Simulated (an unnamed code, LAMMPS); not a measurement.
# Site preference of N in place of O in amorphous ZrO2 at 4.89 g/cm^3 (84 atoms): runs compared

Aim: make N in place of O at several sites of amorphous ZrO2 at 4.89 g/cm^3 (84 atoms), relax each, and compare their energies.

Computed with the unnamed code: Kohn-Sham DFT, PBE, PAW (set soft_2), plane waves.

## 1. The cell as built

The cell holds 84 atoms: 28 Zr and 56 O. Cell: a = 10.544 Å, b = 10.544 Å, c = 10.544 Å, α = 90.0°, β = 90.0°, γ = 90.0°. 84 atoms (28 Zr, 56 O) placed at random at 4.89 g/cm³, melted at 5000 K for 10 ps at fixed volume with the Morse and Coulomb pair potential with partial charges (Pedone, Malavasi, Menziani, Cormack and Segre, J. Phys. Chem. B 110, 11780 (2006)). Quenched from 5000 K to 300 K at 50 K/ps and fixed volume, held 5 ps, then minimised at fixed cell.

What the set-up can't give: The quench rate of 50 K/ps is orders of magnitude faster than experiment, which tends to freeze in extra defects. The network of bonds at the start is that of the classical potential that made the cell, and needn't be the one that DFT or experiment would give. Only the Γ point is sampled, in a cell whose shortest periodic width is 11 Å.

## 2. The reference run

The reference is a single point at the end of the relaxation.

Every defect cell starts from the geometry of this run and is relaxed in the fixed cell.

Its input, with most atom lines left out:

```yaml
crystal:
  lattice:
    - [10.5436, 0.0, 0.0]
    - [0.0, 10.5436, 0.0]
    - [0.0, 0.0, 10.5436]
  atoms:
    - { symbol: Zr, position: [0.67335, 0.27612, 0.32325] }
    - { symbol: Zr, position: [0.97674, 0.69426, 0.91051] }
    - { symbol: Zr, position: [0.03455, 0.07623, 0.39479] }
    - { symbol: Zr, position: [0.73031, 0.88995, 0.31916] }
    - { symbol: Zr, position: [0.46748, 0.50642, 0.93431] }
    - { symbol: Zr, position: [0.44589, 0.55596, 0.40854] }
    - { symbol: Zr, position: [0.72582, 0.55678, 0.17893] }
    [... atom lines 8 to 84 left out ...]
kpoints:
  mp_grid: { grid: [1, 1, 1] }
hamiltonian:
  xc: pbe
scf:
  occupations: { method: fermi_dirac, width: 0.025 }
output:
  forces: true
  stress: true
  populations: true
  dos:
    method: { smearing: { sigma: 0.08 } }
    de: 0.1
    projected: { site_lists: { O: [O], Zr: [Zr] } }
  eigenvalues: true
  write_density: true
  write_potential: true
  volumetric_format: npy
```

| Property | Result |
| --- | --- |
| free energy per atom | -1774.5051 eV/atom |
| r.m.s. force component | 0.00858 eV/Å |
| pressure | -3.289 GPa |

Filled and empty levels are parted by 3.62 eV (at Γ alone); a semilocal functional tends to put such gaps too low. In a disordered cell it changes from sample to sample, and tail or defect levels can set it.

## 3. The runs

Each row is one run, on 4 threads of AMD EPYC 7B13 (Zen 3), shared host. The free energy is the program's total, comparable only between runs with the same functional, potentials and atoms.

```
                                 run  atoms    outcome  ionic steps, all passes  free energy (eV)     time  host memory (GiB)
           Single point at the start     84  converged                        -       -149056.528     14 s                1.7
                          Relaxation     84  converged                       13       -149058.427    100 s                1.7
Single point at the relaxed geometry     84  converged                        -       -149058.427     17 s                1.7
          N on a site of O, site O63     84  converged                       20       -148872.405    8 min                2.8
          N on a site of O, site O49     84  converged                       11       -148872.540  4.6 min                2.8
          N on a site of O, site O46     84  converged                        9       -148872.310  3.7 min                2.8
          N on a site of O, site O31     84  converged                       21       -148872.470  8.3 min                2.8
          N on a site of O, site O37     84  converged                       16       -148872.277  6.2 min                2.8
          N on a site of O, site O45     84  converged                        6       -148872.205  2.4 min                2.8
          N on a site of O, site O68     84  converged                       12       -148872.227  4.7 min                2.8
          N on a site of O, site O79     84  converged                       11       -148872.247  4.5 min                2.8
          N on a site of O, site O29     84  converged                        6       -148872.426  2.4 min                2.8
```

Local excerpt of 10 atoms (numbers count through the whole input) about site O49, the cheapest one, after relaxation; x, y, z are measured from there.

```
atom      x      y      z  distance (Å)  bonds  moment (μB)
 N49  -0.06   0.09  -0.07          0.13      4         0.55
 Zr4  -0.21  -0.81   2.04          2.20      6         0.00
Zr25   1.38   1.71  -0.35          2.23      6         0.00
 O66  -0.64   2.30   0.16          2.39      3         0.19
Zr26  -2.31   0.91   0.17          2.49      7         0.00
Zr13  -0.33  -0.30  -2.62          2.65      6         0.00
 O42  -2.24  -0.79   1.44          2.77      3         0.00
 O82   1.27   1.07  -2.35          2.88      3         0.01
 O33  -2.31   0.00  -1.71          2.88      3         0.00
 O39  -0.65   1.14   2.65          2.96      3         0.00
```

The column of bonds counts only the pairs O-Zr within 2.82 Å, Zr-N within 2.98 Å; other neighbours, such as metal atoms beside each other in a compound, aren't counted, and periodic images can show an atom twice.

## 4. The sites compared

All these cells hold the same atoms, so their energies can be compared with no chemical potential.

```
site  neighbours  mean distance (Å)  atoms within 6 Å  energy over the best site (eV)  before relaxation (eV)  gain on relaxing (eV)  moment (μB)
 O49         Zr4               2.37                65                            0.00                    0.03                   0.30          1.0
 O31         Zr3               2.12                65                            0.07                    0.25                   0.44          1.0
 O29         Zr3               2.18                68                            0.11                    0.00                   0.15          1.0
 O63         Zr2               2.01                69                            0.14                    0.28                   0.41          1.0
 O46         Zr3               2.16                67                            0.23                    0.09                   0.12          1.0
 O37         Zr3               2.13                67                            0.26                    0.13                   0.13          1.0
 O79         Zr3               2.11                70                            0.29                    0.22                   0.19          1.0
 O68         Zr3               2.17                67                            0.31                    0.20                   0.16          1.0
 O45         Zr3               2.10                67                            0.34                    0.20                   0.13          1.0
```

Neighbours are those of the relaxed host within 2.93 Å (O-Zr); other pairs aren't counted.

## 5. Outcome

The cheapest site is O49 (4 neighbours, Zr4); the dearest, O45 (3 neighbours, Zr3), costs 0.34 eV more. By coordination the energies over the best site are 0.14 eV with 2 neighbours, 0.07 to 0.34 eV with 3 neighbours and 0.00 eV with 4 neighbours. Relaxation changes the order: the best site before relaxing was O29.

**Limits.** Defects are neutral and interact with their images. The reference ran with fermi-dirac smearing of 0.025 eV, but 9 of the 9 defect cells with fermi-dirac smearing of 0.025 eV, spin polarised. In a disordered cell the relaxation can also rearrange atoms far from the site. In the spin-polarised runs the search for a state of lower energy was switched off. Only 9 of the 56 O sites were tried; unless symmetry makes the others alike to these, a cheaper one may exist. A local or semilocal functional tends to spread out the unpaired spin of such defects. The pressure of -3.3 GPa shows the cell to be stretched for this functional.

The DFT runs together took 47 min of wall time.

[Logs are printed without paths, hosts, clocks, repeated set-up lines and the standing remarks that a program may print on its own settings, such as how far it seeks lower states.]

[Hosts, paths, dates, database ids (printed as entryN), source tags and the programs' standing remarks are cut or masked in the printed files.]
